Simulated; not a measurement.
# Cu2GeSe3: which shell does photoemission see at 21.2 and 100 eV? (LDA)

The valence band of Cu2GeSe3 mixes several shells. Work out by hand which one leads the spectrum's area at each photon energy.

Filled states come from the projected DOS of the program (LDA, plane waves); cross sections σ and asymmetry parameters β are those of free atoms in a Dirac–Hartree–Slater calculation. A shell's area is states × σ × angular factor, which is 1 − β·P₂(cos θ)/2 for unpolarised light, with θ = 60° from the beam and P₂ = -0.125.

**At 21.2 eV** (states counted from 11.2 eV below the zero; other shells add 1.5 to the products' sum of 47.7):

| shell | filled states a cell | cross section (Mb an electron) | β | angular factor | product | share by hand (%) | share in the simulated spectrum (%) |
| --- | --- | --- | --- | --- | --- | --- | --- |
| Se 4p | 13.57 | 2.04 | 1.83 | 1.11 | 30.9 | 65 | 65 |
| Ge 3d | 0.00 | 0 | 0.00 | 1.00 | 0 | 0 | 0 |
| Cu 3d | 19.49 | 0.796 | -0.20 | 0.99 | 15.3 | 32 | 32 |

**At 100 eV** (states counted from 27.1 eV below the zero; other shells add 0.54 to the products' sum of 23.5):

| shell | filled states a cell | cross section (Mb an electron) | β | angular factor | product | share by hand (%) | share in the simulated spectrum (%) |
| --- | --- | --- | --- | --- | --- | --- | --- |
| Se 4p | 13.64 | 0.0268 | 0.33 | 1.02 | 0.373 | 2 | 2 |
| Ge 3d | 10.00 | 0.769 | 0.29 | 1.02 | 7.83 | 33 | 33 |
| Cu 3d | 19.58 | 0.724 | 0.66 | 1.04 | 14.8 | 63 | 63 |

Se 4p leads at 21.2 eV and Cu 3d at 100 eV. Between the two energies σ of Se 4p changes by a factor 0.013 and that of Cu 3d by 0.91, so their ratio moves 69-fold in favour of the second. The simulated spectrum uses the same rule on the energy-resolved DOS, so the two share columns agree within a few points.

Only crystals where the two columns agree within 4 points and the lead is clear are worked in this form. Free-atom cross sections ignore the solid's final states, no escape depth or background enters, and the count of states a shell hangs on the projection.

The run (SCF, states at listed k-points, bands and DOS, LDA, Cu2GeSe3, 6 atoms, k-mesh 10×10×10, cutoff 420 eV, dense mesh 14×14×14) took 87 s on 4 threads of Intel Xeon Platinum 8488C (Sapphire Rapids), shared host.
